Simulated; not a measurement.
# Ba_Al (+1) in a 54-atom cell of AlN (F-43m), part 2 of 2

Wanted: the geometry of Ba_Al at charge +1 in AlN (F-43m), and the states that it brings. We take a cell of 54 host atoms with 1 Al taken out and 1 Ba put in.

Plane-wave PAW DFT, r2SCAN; relaxation and single points of a defect supercell at fixed charge in a uniform background.

So far: Starting point; Relaxing the atoms, r2SCAN.

### Step 2. Relaxing the atoms, r2SCAN (continued)

Level of this step: plane-wave PAW DFT, r2SCAN; relaxation of all atoms of a defect supercell at fixed charge in a uniform background; PAW set soft_1.

The steps of the relaxation:

```
step  energy less that of the first step (eV)  largest force component (eV/Å)
   1                                   0.0000                          8.7982
   2                                  -6.7573                          4.5106
   3                                  -9.6887                          1.0612
   4                                 -10.0743                          0.7815
   5                                 -10.1979                          0.8228
   6                                 -10.3449                          1.1523
   7                                 -10.4818                          0.5066
   8                                 -10.4985                          0.9740
   9                                 -10.5709                          0.2674
  10                                 -10.5784                          0.1064
  11                                 -10.5696                          0.2589
  12                                 -10.5813                          0.0187
```

Relaxation step 11 was tried and not accepted.

The atoms that moved most (Å, from the sites as typed, ahead of the random displacement, the mean shift of all atoms taken out):

```
atom      dx      dy      dz  length
 N18   0.422  -0.276  -0.399   0.643
Ba35   0.088  -0.444  -0.110   0.465
 N34  -0.299  -0.113   0.271   0.419
 N30  -0.147   0.109  -0.071   0.196
 N36   0.100   0.108   0.129   0.195
Al13   0.118   0.084  -0.112   0.183
Al17   0.012  -0.100  -0.148   0.179
 Al5   0.149  -0.095  -0.002   0.177
```

The largest force component ends at 0.0187 eV/Å, within the tolerance of 0.02 eV/Å. The energy fell by 10.58 eV, counted from the randomly displaced start.

Neighbours of Ba35 at the end:

```
atom  distance (Å)
 N18         2.190
 N34         2.222
 N30         2.361
 N36         2.386
Al17         2.888
 Al5         2.903
Al33         2.986
Al21         2.992
```

### Step 3. Levels and charges at this geometry

Defect states can disperse in a cell of this size, so the energy is taken again at a 2×2×2 shifted mesh, on the relaxed structure. This run also reports how far each state near the gap is spread.

The sampling is now a 2×2×2 shifted mesh.

Contents of qp1.point/input.yaml:

```yaml
crystal:
  checkpoint: "../qp1.relax.run"
  host: checkpoint
total_charge: 1
basis:
  ecutwfc: 500
  xc_grid: 2
hamiltonian:
  xc: r2scan
  pseudopotentials: { kind: paw, paw: { folder: soft_1 } }
kpoints:
  mp_grid: { grid: [2, 2, 2], shift: [0.5, 0.5, 0.5] }
scf:
  occupations: { method: fermi_dirac, width: 0.01 }
  max_iter: 60
output:
  forces: true
  eigenvalues: true
  charged_corrections:
    epsilon: 4.64
    static_epsilon: 8.51
    defect_position: [0.333333, 0.666667, 0.666667]
  eigenstates: { localisation: true }
  populations: true
  band_densities: [{ bands: [v1, v1] }, { bands: [c1, c1] }]
  write_density: true
  write_potential: true
  volumetric_format: npy
  elf: true
checkpoint:
  read: "../qp1.relax.run"
  write: "../qp1.point.run"
  compress: false
  write_wavefunctions: false
  write_every: 100000
```

Started as:

```console
> dft run input.yaml --threads 4 --pin off --max-ram 7536MiB --backend cpu --events-out ev --progress --plain --runs-dir out
```

Numbers of over 12 decimals in the logs are rounded to 6 here.

Output:

```text
[...]
crystal.checkpoint: the structure is that of <dir>, a `relax` run, at its step 12: its result, under r2scan at a charge of 1 e; 54 atoms read, 0 with a starting moment; crystal.structure_sha256 for this input is
[...]
Crystal: 54 atoms, lattice volume = 563.102 Å³
Basis set: ecut = 500 eV, 14331 PW (Γ), exchange–correlation on 144×144×144 points (8 copies of the dense FFT grid, shifted against one another)
Bands: 165, of which v1, the nominal top of the filled ones, is band 111 counted from 1 (110 counted from 0)
Symmetry: 1 space group operations
[...]
k-points: 4 of 8 (time reversal used)
[...]
Stability of the state it starts from, as read at its close in the unpolarized treatment: not read negative (Ritz values of 1 − χ₀K, real part plus size of imaginary part, from 1.0 to 1.4, by its mixing steps under no symmetry)
[...]
SCF iter   9: F=-30491.529849 eV  HF=-30491.529849 eV  |F-HF|=1.58e-9  |Δ(HF+E_count)|=   6.25e-9  Δρ=4.08e-6  dr2=7.73e-8  dr2_τ=7.61e-9  ethr=4.50e-11  ⟨swp⟩=17.0  Hψ=5715  notcnv=0
SCF 1 converged in 9 iterations: F = -30491.529849 eV  dr2 = 7.73e-8
[...]
SCF converged after 9 iterations
Free energy (F): -30491.529849 eV
[...]
Internal energy: -30491.529849 eV  (E = F + TS)
E sigma→0 (E₀):  -30491.529849 eV
Fermi energy:    8.276236 eV
[...]
--- Forces (eV/Å), atoms counted from 1 ---
  atom   1  Al     0.02859907     0.04720475     0.00715034
  atom   2  N     -0.05064273    -0.02982421    -0.01682486
  [... 15 atoms left out ...]
  atom  18  N     -0.63696104    -0.33826140     0.43977811
  [... 6 atoms left out ...]
  atom  25  Al     0.16645800    -0.04172007     0.06441836
  [... 3 atoms left out ...]
  atom  29  Al     0.01543435     0.00050130    -0.00854009
  atom  30  N      0.10732623     0.09099577    -0.35650955
  atom  31  Al     0.11157105     0.06365044    -0.08166639
  [... 2 atoms left out ...]
  atom  34  N      0.52875839    -0.56574282    -0.37916543
  atom  35  Ba    -0.04724378     0.19627692     0.20537629
  atom  36  N     -0.00153679     0.08658734    -0.04052032
  [... 10 atoms left out ...]
  atom  47  Al    -0.02763187     0.09346914     0.13920173
  [... 5 atoms left out ...]
  atom  53  Al    -0.13163901     0.06293019     0.09800388
  [... 1 atom left out ...]
  max |Σ_I F_I| component: 2.12e-2 eV/Å
--- Charged-cell corrections in eV (Makov–Payne, q = +1.000 e, ε = 4.640 of the electrons, 8.510 with the ions) ---
[...]
E_corr1          = +0.542727  (monopole, q²α_M/2εL)
  F Makov-Payne    = n/a  (the rows are of the electrons' constant alone; dft place-levels tells what screens the charge)
[...]
--- Band table (eV) ---
[...]
[... further k-points left out ...]
--- Löwdin populations: 54 sites ---
  site symbol       q [e]
     0     Al      1.8756
     1      N      6.0377
  [... 15 atoms left out ...]
    17      N      5.9213
  [... 6 atoms left out ...]
    24     Al      1.9112
  [... 3 atoms left out ...]
    28     Al      1.9213
    29      N      6.1461
    30     Al      1.9097
  [... 2 atoms left out ...]
    33      N      5.9922
    34     Ba      7.6121
    35      N      6.1434
  [... 10 atoms left out ...]
    46     Al      1.9023
  [... 5 atoms left out ...]
    52     Al      1.9015
  [... 1 atom left out ...]
  spilling = 0.009195 (of n_electrons = 222.000000)
--- Band densities, each state counted as filled ---
  window                                       electrons  max residual (eV)  cut levels
  bands: [v1, v1]                               2.000000             1.8e-9           0
  bands: [c1, c1]                               2.000000             8.6e-5           0
```

Run time: 51 s. Hardware: 4 threads of Arm Neoverse V1, shared host; peak memory 2.6 GiB; 3.2 min of CPU time.

Reading the cycles: dr2 is the Hartree energy of the density residual (eV), the measure of convergence; HF is the Harris–Foulkes estimate of the energy, which meets the free energy F at convergence.

Under r2SCAN at a 2×2×2 shifted mesh the largest force component on this structure is 0.64 eV/Å, so it isn't at rest in these settings.

States next to the filling edge at the first k-point, on the run's own zero (eigenstates.tsv). The participation number counts the atoms that a state is spread over, of 54; bands count from 0.

```
spin  band  energy (eV)  occupation  participation  largest share on  share
both   105        6.884        2.00           26.0               N44   0.08
both   106        6.895        2.00           27.8               N36   0.07
both   107        7.071        2.00           23.2               N38   0.08
both   108        7.113        2.00           27.0               N26   0.07
both   109        7.628        2.00            6.3               N30   0.33
both   110        7.901        2.00            5.1               N36   0.38
both   111        8.848        0.00            5.5               N18   0.30
both   112       12.224        0.00           46.1              Al13   0.04
both   113       12.319        0.00           47.2              Ba35   0.04
both   114       12.367        0.00           45.8              Al51   0.04
both   115       12.477        0.00           50.3              Ba35   0.04
```

Under r2SCAN at the first k-point of a 2×2×2 shifted mesh, the highest filled state is spread over 5 of 54 atoms, and the lowest empty one, 0.95 eV above it, is spread over 5 of 54 atoms.

Löwdin populations of the atoms near the centre, and their excess over far atoms of the same element, which can also hold differences between inequivalent host sites (the log counts sites from 0):

```
atom  distance from the centre (Å)  electrons  excess
Ba35                          0.46      7.612       -
 N30                          2.08      6.146   0.106
 N36                          2.09      6.143   0.104
 N34                          2.29      5.992  -0.048
 N18                          2.52      5.921  -0.118
Al25                          3.08      1.911   0.039
Al31                          3.08      1.910   0.037
Al53                          3.09      1.901   0.029
```

Smooth density of the highest filled band in the ac plane at fractional y = 0.667, through the centre, with atoms of Al and Ba within 0.45 Å of it.

Ten steps, logarithmic in the rise over the least value, from '_' (0.00 × 1e-2 Å⁻³) to '@' (9.98 × 1e-2 Å⁻³), each cell a mean:
```
....__________..____....________________....::......
==--..______..::--....----::____..______________..--
++==--..__....--====::--++==::__......__........::==
++++==::::==--::++####==++++==::..::--..::--::..::--
==++==--==**##++==##@@%%++++++==..--====::----::..::
::--==--==##@@@@##**%%@@%%++====::::==++----==--::..
..::------**%%@@@@****%%%%##--::....--====..::--..__
__..::--==++**##%%%%++**##**++::____..----..__..____
____..::==********####====++==--..____......________
______..--++****++**##++::::--::..__________________
__....__..--++**++++**++--......____________________
____....__..::------++++==::________________________
____..::::____....::==++++--..________....__________
______......______::==++++--..______________________
____..______________::--------::____________________
______________________..--====--..__________________
______________________..::====--..__________________
____________________......::::..__..::::..__________
__________________..::::::..____..--====::__________
____________________..::::..____..--====--__________
________________..::::........__..::====::......____
________________..--====::________....::--====::..__
______..__________::--====::__________..--++++==..__
____________________..::::::..________..::--==--..__
```
Columns run along a (9.3 Å), rows up along c (9.3 Å). Atoms in or near the plane, at fractional coordinates: Al at (0.99, 0.02), Al at (0.01, 0.34), Al at (0.98, 0.67), Al at (0.34, 0.00), Al at (0.34, 0.32), Ba at (0.29, 0.65), Al at (0.66, 0.00), Al at (0.69, 0.33), Al at (0.67, 0.67).

Smooth density of the lowest empty band in the ac plane at fractional y = 0.667, through the centre, with atoms of Al and Ba within 0.45 Å of it.

Ten steps, logarithmic in the rise over the least value, from '0' (0.00 Å⁻³) to '9' (0.17 Å⁻³), each cell a mean:
```
01000000000111000000111210
13210111001110000000001231
25421232101221000000101343
36741454321122001110210233
27762676433212101231231122
15752787533432100233133101
03441787533333210123112200
01222675687522210011101110
00111454799841110000000000
00000224799852000000000000
00000112577641000000000000
00000011123332100000000000
00000001246776420001000000
00000001236887531000000000
00000000112566431000000000
00000000000133210000000000
00000000001244431100000000
00000000010134432232100000
00000000022111222344210000
00000000012321001355300000
00000000001221001244212100
00000000012111000111244310
00000000012320000001355420
00000000001221000001233320
```
Columns run along a (9.3 Å), rows up along c (9.3 Å). Atoms in or near the plane, at fractional coordinates: Al at (0.99, 0.02), Al at (0.01, 0.34), Al at (0.98, 0.67), Al at (0.34, 0.00), Al at (0.34, 0.32), Ba at (0.29, 0.65), Al at (0.66, 0.00), Al at (0.69, 0.33), Al at (0.67, 0.67).

Valence density in the ac plane at fractional y = 0.667, through the centre, with atoms of Al and Ba within 0.45 Å of it. It is the smooth field of the valence electrons, not physical close to the nuclei.

Ten even steps from '_' (0.1 e/Å³) to '@' (1.4 e/Å³), each cell a mean:
```
________________________....________________________
::..________________....________________________....
----..____________::::::..________..::::..______..::
====::..__________::==++--::______::==++==::____..::
====--::::::::::....==****==::____::==##%%==::....::
::--::::--**%%##==::::++**++--..__..--**%%**--..__..
......::==%%@@%%%%++::::--==--..____..--++++==::____
______..--##%%++**%%==..........______..::::::..____
________..++@@##++%%##::__________________....______
......____::**%%%%%%##--____________....____________
::----..____..==****++--..________..::--::..______..
::==**==::____..::::--::..________..--++++::..______
::++%%@@++::______..::----::..____..==##@@**--..____
..--##@@##==..____..--++**==::..__..--**@@@@++::..__
__..--++++==::____..::++####==::____..--++**++--..__
____..::::::..______..--==++==::______..::--::::..__
__________..__________..::::::..__________......____
......______________________________________________
::--::..________..::::::..________..::::::..______..
::==++==::______..--++==::..______..--++==::..____..
::++@@%%==::____..--**%%**--..____..==##%%++::..__..
..==%%@@##--..__..::++%%%%++::..__..--**%%**==..____
__::==++++--::____..--++**++--..____..--++++--::____
____..::::::..________::::::::..______..::::::..____
```
Columns run along a (9.3 Å), rows up along c (9.3 Å). Atoms in or near the plane, at fractional coordinates: Al at (0.99, 0.02), Al at (0.01, 0.34), Al at (0.98, 0.67), Al at (0.34, 0.00), Al at (0.34, 0.32), Ba at (0.29, 0.65), Al at (0.66, 0.00), Al at (0.69, 0.33), Al at (0.67, 0.67).

From the caveats of place-levels on the r2SCAN run of this state at a 2×2×2 shifted mesh, each cut to its opening words:

- charge +1: it parts from the run at its places by a charge that spreads by about 1.7 Å along one vector (1.3 Å or more is wide), by its potential at epsilon 4.64, taken [...]
- charge +1: its alignment with the host at atomic sites is doubtful: the mean over the far sites moves by +0.1265 eV from their farther parts to their nearer, more than [...]
- charge +1: the host's ions (past the first shell or, of a walk that freed a part, those that it held) aren't shown at rest: they stand up to 0.182 Å off their sites, 2.79 [...]

### Step 4. Results

```
charge                                                                 : +1
total moment                                                           : none, the run has no spin polarisation
energy over the lowest state of this charge, uncorrected               : 0.28 eV
energy gained in the first finished relaxation of this state as set up : 10.58 eV, from the randomly displaced start
largest displacement from the ideal sites                              : 0.64 Å
neighbours of Ba35                                                     : N 2.19, N 2.22, N 2.36, N 2.39, Al 2.89, Al 2.90 Å
correction by place-levels, image charge and alignment (r2SCAN)        : 0.77 eV
move of Ba35 off its site                                              : 0.47 Å
highest filled state at the first k-point                              : spread over 5 of 54 atoms
lowest empty state at the first k-point                                : 0.95 eV above it, spread over 5 of 54 atoms
```

**Reading.** At charge +1 the cell relaxes by 10.58 eV from its start (a figure that depends in part on that start) in its first finished relaxation; after the last one (r2SCAN) atoms stand up to 0.64 Å from the ideal sites; at the first k-point the highest filled state is spread over 5 of 54 atoms and the lowest empty one lies 0.95 eV above it. place-levels (r2SCAN) holds charge +1 at 2 μB (lowest) and 0 μB (0.27 eV over the lowest), and puts (+1/0) at 1.06 eV above the valence top, with a gap of 3.92 eV. Another run of this charge, with another spin or start, lies 0.28 eV lower under r2SCAN at a 2×2×2 shifted mesh, so this is not the ground state. The energy fell by 10.581 eV from the randomly displaced start; against the sites as typed, N18 ends farthest off, by 0.64 Å, once the mean shift is taken out. Limits: r2SCAN makes the gap too small and tends to spread out bound carriers; spin–orbit coupling, which can matter with heavy atoms, is left out; force components of up to 0.64 eV/Å remain in a run at the final settings.

[Logs are printed without paths, hosts, clocks, repeated set-up lines and the standing remarks that a program may print on its own settings, such as how far it seeks lower states.]

[Hosts, paths, dates, database ids (printed as entryN), source tags and the programs' standing remarks are cut or masked in the printed files.]

[A defect's name tells the site on which it was built; relaxed atoms can leave that site.]

[For some hosts the program warned that the k-mesh of the response run may be too coarse for force constants and the static dielectric constant; such warnings are not shown here.]
